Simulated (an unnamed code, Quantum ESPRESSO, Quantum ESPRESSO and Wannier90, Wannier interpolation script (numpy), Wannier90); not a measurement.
**VAu4: anomalous Hall and Nernst conductivities from Wannier functions**

Wanted: a Wannier model of VAu4 with spin–orbit coupling, checked against the run, and its Hall response.

Calculated with Quantum ESPRESSO and Wannier90; PBE, plane waves, spinors with spin–orbit coupling; Wannier interpolation.

This is a report of a sequence of runs, with most program output left out.

**1. Set-up**

It takes space group I4/m (No. 87, tetragonal). Conventional cell: a = 6.491 Å, b = 6.491 Å, c = 4.030 Å, α = 90.00°, β = 90.00°, γ = 90.00°. Nearest to V lie 12 Au at 2.86 to 2.90 Å. Nearest to Au lie 9 Au at 2.83 to 2.98 Å and 3 V at 2.86 to 2.90 Å. Farther neighbours are not listed.

The cell is taken from the Materials Project. The cell comes from a database of computed structures and need not be a phase that has been made.

**2. Self-consistent run**

Anomalous and spin Hall currents need spin–orbit coupling here, so the states are spinors from the start. The run fixes the density and the energy scale for the windows of the Wannier step. With the coupling on, the direction of the moments lowers the symmetry and decides which components may be finite.

Starting order: parallel moments, majority spin along (1.00, 0.00, 0.00).

Input file scf.in:

```
&control
  calculation = 'scf', prefix = 'w', outdir = './tmp', pseudo_dir = './pseudo'
/
&system
  ibrav = 0, nat = 5, ntyp = 2
  ecutwfc = 71
  occupations = 'smearing', smearing = 'fd', degauss = 0.003675
  nbnd = 133
  noncolin = .true., lspinorb = .true.
  starting_magnetization(1) = 0.173, angle1(1) = 90.0000, angle2(1) = 0.0000
/
&electrons
  conv_thr = 1e-09, mixing_beta = 0.4, mixing_mode = 'plain', electron_maxstep = 100
/
CELL_PARAMETERS angstrom
 -3.24552517 3.24552517 2.01502802
 3.24552517 -3.24552517 2.01502802
 3.24552517 3.24552517 -2.01502802
ATOMIC_SPECIES
 V 1.0 V.upf
 Au 1.0 Au.upf
ATOMIC_POSITIONS crystal
 V 0.00000000 0.00000000 0.00000000
 Au 0.60341642 0.20474355 0.80815997
 Au 0.39658358 0.79525645 0.19184003
 Au 0.20474355 0.39658358 0.60132713
 Au 0.79525645 0.60341642 0.39867287
K_POINTS automatic
 6 6 6 0 0 0
```

Command:

```
> OMP_NUM_THREADS=1 mpirun -n 8 pw.x -nk 8 -in scf.in > scf.out
```

Run time: 21 min. Hardware: 8 MPI ranks of Intel Xeon at 2.70GHz, shared host.

Read from the output:

* Fermi energy: 19.49 eV
* magnetization: 1.97, 0, 0 μB
* absolute magnetization: 2.27 μB

Spin moment in the sphere by atom:

```
atom  x (μB)  y (μB)  z (μB)  size
  V1    1.90    0.00    0.00  1.90
 Au2   -0.01    0.00    0.00  0.01
 Au3   -0.01    0.00    0.00  0.01
 Au4   -0.01    0.00    0.00  0.01
 Au5   -0.01    0.00    0.00  0.01
```

The run ends ferromagnetic, in the typed pattern.

**3. States along a path**

A path that lies mostly off the mesh serves as the test of the interpolation.

Input file bands.in:

```
&control
  calculation = 'bands', prefix = 'w', outdir = './tmp', pseudo_dir = './pseudo', verbosity = 'low'
/
&system
  ibrav = 0, nat = 5, ntyp = 2
  ecutwfc = 71
  occupations = 'smearing', smearing = 'fd', degauss = 0.003675
  nbnd = 133
  noncolin = .true., lspinorb = .true.
  starting_magnetization(1) = 0.173, angle1(1) = 90.0000, angle2(1) = 0.0000
/
&electrons
  conv_thr = 1e-09, mixing_beta = 0.4, mixing_mode = 'plain', electron_maxstep = 100, diago_full_acc = .true.
/
CELL_PARAMETERS angstrom
 -3.24552517 3.24552517 2.01502802
 3.24552517 -3.24552517 2.01502802
 3.24552517 3.24552517 -2.01502802
ATOMIC_SPECIES
 V 1.0 V.upf
 Au 1.0 Au.upf
ATOMIC_POSITIONS crystal
 V 0.00000000 0.00000000 0.00000000
 Au 0.60341642 0.20474355 0.80815997
 Au 0.39658358 0.79525645 0.19184003
 Au 0.20474355 0.39658358 0.60132713
 Au 0.79525645 0.60341642 0.39867287
K_POINTS crystal_b
6
 0.00000000 0.00000000 0.00000000 10
 -0.50000000 0.50000000 0.00000000 10
 -0.50000000 0.50000000 0.50000000 10
 0.00000000 0.00000000 0.00000000 10
 -0.34636786 -0.34636786 0.34636786 10
 -0.65363214 0.34636786 0.65363214 10
```

Command:

```
> OMP_NUM_THREADS=1 mpirun -n 8 pw.x -nk 8 -in bands.in > bands.out
```

It took 3.6 min on 8 MPI ranks; 29 min of CPU time.

**4. Non-self-consistent run**

This interface needs every point of a uniform mesh, without symmetry, and many empty states for the outer window.

Input file nscf.in:

```
&control
  calculation = 'nscf', prefix = 'w', outdir = './tmp', pseudo_dir = './pseudo', verbosity = 'low'
/
&system
  ibrav = 0, nat = 5, ntyp = 2
  ecutwfc = 71
  occupations = 'smearing', smearing = 'fd', degauss = 0.003675
  nbnd = 222
  noncolin = .true., lspinorb = .true.
  starting_magnetization(1) = 0.173, angle1(1) = 90.0000, angle2(1) = 0.0000
  nosym = .true., noinv = .true.
/
&electrons
  conv_thr = 1e-09, mixing_beta = 0.4, mixing_mode = 'plain', electron_maxstep = 100, diago_full_acc = .true.
/
CELL_PARAMETERS angstrom
 -3.24552517 3.24552517 2.01502802
 3.24552517 -3.24552517 2.01502802
 3.24552517 3.24552517 -2.01502802
ATOMIC_SPECIES
 V 1.0 V.upf
 Au 1.0 Au.upf
ATOMIC_POSITIONS crystal
 V 0.00000000 0.00000000 0.00000000
 Au 0.60341642 0.20474355 0.80815997
 Au 0.39658358 0.79525645 0.19184003
 Au 0.20474355 0.39658358 0.60132713
 Au 0.79525645 0.60341642 0.39867287
K_POINTS crystal
64
 0.0000000000 0.0000000000 0.0000000000 0.01562500
 0.0000000000 0.0000000000 0.2500000000 0.01562500
 0.0000000000 0.0000000000 0.5000000000 0.01562500
 ... (the rest of the uniform mesh)
```

Command:

```
> OMP_NUM_THREADS=1 mpirun -n 8 pw.x -nk 8 -in nscf.in > nscf.out
```

It took 7.6 min on 8 MPI ranks.

**5. The interface to Wannier90**

Overlaps between neighbouring points give spreads and the position operator; the spin matrices serve the spin current.

Input file pw2wan.in:

```
&inputpp
  outdir = './tmp', prefix = 'w', seedname = 'w'
  write_mmn = .true., write_amn = .true., write_spn = .true., spn_formatted = .true.
/
```

Command:

```
> OMP_NUM_THREADS=1 mpirun -n 8 pw2wannier90.x -in pw2wan.in > pw2wannier90.out
```

Run time: 2 min. Hardware: 8 MPI ranks; 15 min of CPU time.

**6. Wannier90**

The subspace is chosen for smoothness across the zone with the frozen states kept; with no localisation steps the functions are the projections of the trial orbitals on that subspace.

Input file w.win:

```
num_wann = 90
num_bands = 182
exclude_bands = 1-40
dis_win_max = 58.73
dis_froz_max = 22.49
dis_num_iter = 40
dis_conv_tol = 1e-7
dis_mix_ratio = 0.8
num_iter = 0
conv_tol = 1e-6
conv_window = 4
num_print_cycles = 50
guiding_centres = true
spinors = true
spn_formatted = true
write_u_matrices = true
begin projections
f=0.000000,0.000000,0.000000:s;p;d
f=0.603416,0.204744,0.808160:s;p;d
f=0.396584,0.795256,0.191840:s;p;d
f=0.204744,0.396584,0.601327:s;p;d
f=0.795256,0.603416,0.398673:s;p;d
end projections
begin unit_cell_cart
ang
 -3.24552517 3.24552517 2.01502802
 3.24552517 -3.24552517 2.01502802
 3.24552517 3.24552517 -2.01502802
end unit_cell_cart
begin atoms_frac
V 0.00000000 0.00000000 0.00000000
Au 0.60341642 0.20474355 0.80815997
Au 0.39658358 0.79525645 0.19184003
Au 0.20474355 0.39658358 0.60132713
Au 0.79525645 0.60341642 0.39867287
end atoms_frac
mp_grid = 4 4 4
begin kpoints
 0.0000000000 0.0000000000 0.0000000000
 0.0000000000 0.0000000000 0.2500000000
 0.0000000000 0.0000000000 0.5000000000
 ... (the rest of the uniform mesh)
end kpoints
```

Command:

```
> OMP_NUM_THREADS=1 mpirun -n 8 wannier90.x w > wannier90.out
```

Hardware: 8 MPI ranks.

Wannier90's subspace iteration was stopped at its cap, which is common practice; the check of the interpolation is the first test of the model.

This step gave:

```yaml
gauge_invariant_spread: 68.30 Å²
diagonal_spread: 7.28e-4 Å²
off_diagonal_spread: 49.95 Å²
total_spread: 118.3 Å²
```

**7. Check of the interpolation**

Before any sum the model is held against the path.

Input file w.win:

```
(the same file with)
geninterp = true
```

Command:

```
> OMP_NUM_THREADS=1 postw90.x w > geninterp.out
```

Wannier model against the run's bands. Electronic bands along the path, in eV, zero at the Fermi level; # counts the bands kept:

```
  point    #38    #39    #40    #41    #42   #43   #44   #45
      Γ  -0.54   0.06   0.09   0.61   1.39  1.39  1.55  1.65
halfway  -0.54  -0.13   0.03   0.20   0.27  1.19  1.31  1.58
      X  -0.45  -0.17   0.20   0.35   0.73  0.76  0.82  0.96
halfway  -1.17  -0.74  -0.22  -0.14  -0.08  0.32  0.38  0.89
      M  -1.74  -1.65  -1.65  -0.02   0.20  0.29  0.32  0.46
halfway  -1.25  -0.49  -0.13  -0.10   0.24  0.66  0.91  1.09
      Γ  -0.54   0.06   0.09   0.61   1.39  1.39  1.55  1.65
halfway  -0.59  -0.38  -0.34  -0.17  -0.12  0.98  1.22  2.29
      Z  -1.61  -1.39  -1.37  -0.45  -0.28  0.01  0.12  0.46
halfway  -1.11  -1.01  -0.93  -0.39  -0.25  0.10  0.33  1.08
     Z0  -1.61  -1.39  -1.37  -0.45  -0.28  0.01  0.12  0.46
```

The same for DFT:

| point | #38 | #39 | #40 | #41 | #42 | #43 | #44 | #45 |
| --- | --- | --- | --- | --- | --- | --- | --- | --- |
| Γ | -0.54 | 0.06 | 0.09 | 0.61 | 1.39 | 1.39 | 1.55 | 1.65 |
| X | -0.45 | -0.17 | 0.20 | 0.35 | 0.73 | 0.76 | 0.82 | 0.96 |
| M | -1.74 | -1.65 | -1.65 | -0.02 | 0.20 | 0.29 | 0.32 | 0.46 |
| Γ | -0.54 | 0.06 | 0.09 | 0.61 | 1.39 | 1.39 | 1.55 | 1.65 |
| Z | -1.62 | -1.40 | -1.38 | -0.44 | -0.28 | 0.01 | 0.11 | 0.45 |
| Z0 | -1.62 | -1.40 | -1.38 | -0.44 | -0.28 | 0.01 | 0.11 | 0.45 |

Read from the output:

```yaml
miss_along_the_path_near_the_fermi_energy_r_m_s: 0.0059 eV
miss_along_the_path_near_the_fermi_energy_largest: 0.0427 eV
```

**8. Hall conductivity by postw90**

postw90 sums the same curvature point by point at zero temperature, here on a coarse mesh as a check of size and sign.

Input file w.win:

```
(the same file with)
berry = true
berry_task = ahc
berry_kmesh = 12 12 12
berry_curv_adpt_kmesh = 3
berry_curv_adpt_kmesh_thresh = 50
fermi_energy_min = 18.4944
fermi_energy_max = 20.4944
fermi_energy_step = 0.1
```

Command:

```
> OMP_NUM_THREADS=1 mpirun -n 8 postw90.x w > ahc.out
```

Hardware: 8 MPI ranks.

T = 0 K, mesh [12, 12, 12]. Table of anomalous Hall conductivity by shift of the Fermi energy, zero at the Fermi energy typed for the model:

| shift of the Fermi energy (eV) | yz (S/cm) | zx (S/cm) | xy (S/cm) |
| --- | --- | --- | --- |
| -1.000 | -0.5 | 138 | -7.8 |
| -0.900 | 71.4 | 3 | 0 |
| -0.800 | 130 | -95.6 | 1.3 |
| -0.700 | 63.2 | -29.7 | -6.2 |
| -0.600 | -54.8 | 143 | 4.3 |
| -0.500 | -70.3 | 346 | 6 |
| -0.400 | -368 | 244 | 18.9 |
| -0.300 | -435 | -434 | -14.7 |
| -0.200 | -126 | -74.3 | 3.3 |
| -0.100 | -504 | -396 | -15 |
| 0.000 | -615 | -91.2 | 1.6 |
| 0.100 | -1261 | -366 | -39.4 |
| 0.200 | -617 | -248 | -23.1 |
| 0.300 | -134 | 76.1 | 5 |
| 0.400 | -293 | -42.9 | -0.6 |
| 0.500 | -227 | 110 | 8.1 |
| 0.600 | -13.2 | -21.8 | 6.6 |
| 0.700 | 39.7 | -56.7 | 1.6 |
| 0.800 | 37.7 | -80.5 | -2.8 |
| 0.900 | 12.4 | -70.8 | -6.7 |
| 1.000 | 215 | -198 | -18.7 |

The scan is centred on the Fermi energy typed for the model. At zero temperature and on this coarse mesh it is a rough check: at zero shift it gives (-615, -91, 2) S/cm, and the dense sum at 300 K, made further on, gives (-727, -228, 0).

(Part 1 of 2 ends here.)

[Logs and program files are shortened in this print: banners, set-up blocks, solver, clock and traceback lines can be left out without a mark of their own.]

[Logs are printed without paths, hosts, clocks, repeated set-up lines and the standing remarks that a program may print on its own settings, such as how far it seeks lower states.]

[Hosts, paths, dates, database ids (printed as entryN), source tags and the programs' standing remarks are cut or masked in the printed files.]

[Where a cell is said to come from a database of computed structures, the database is the Materials Project.]

[Lattice constants of own cells that a recipe calls measured were typed without a cited source.]

[This study's Quantum ESPRESSO runs used version 7.5.]
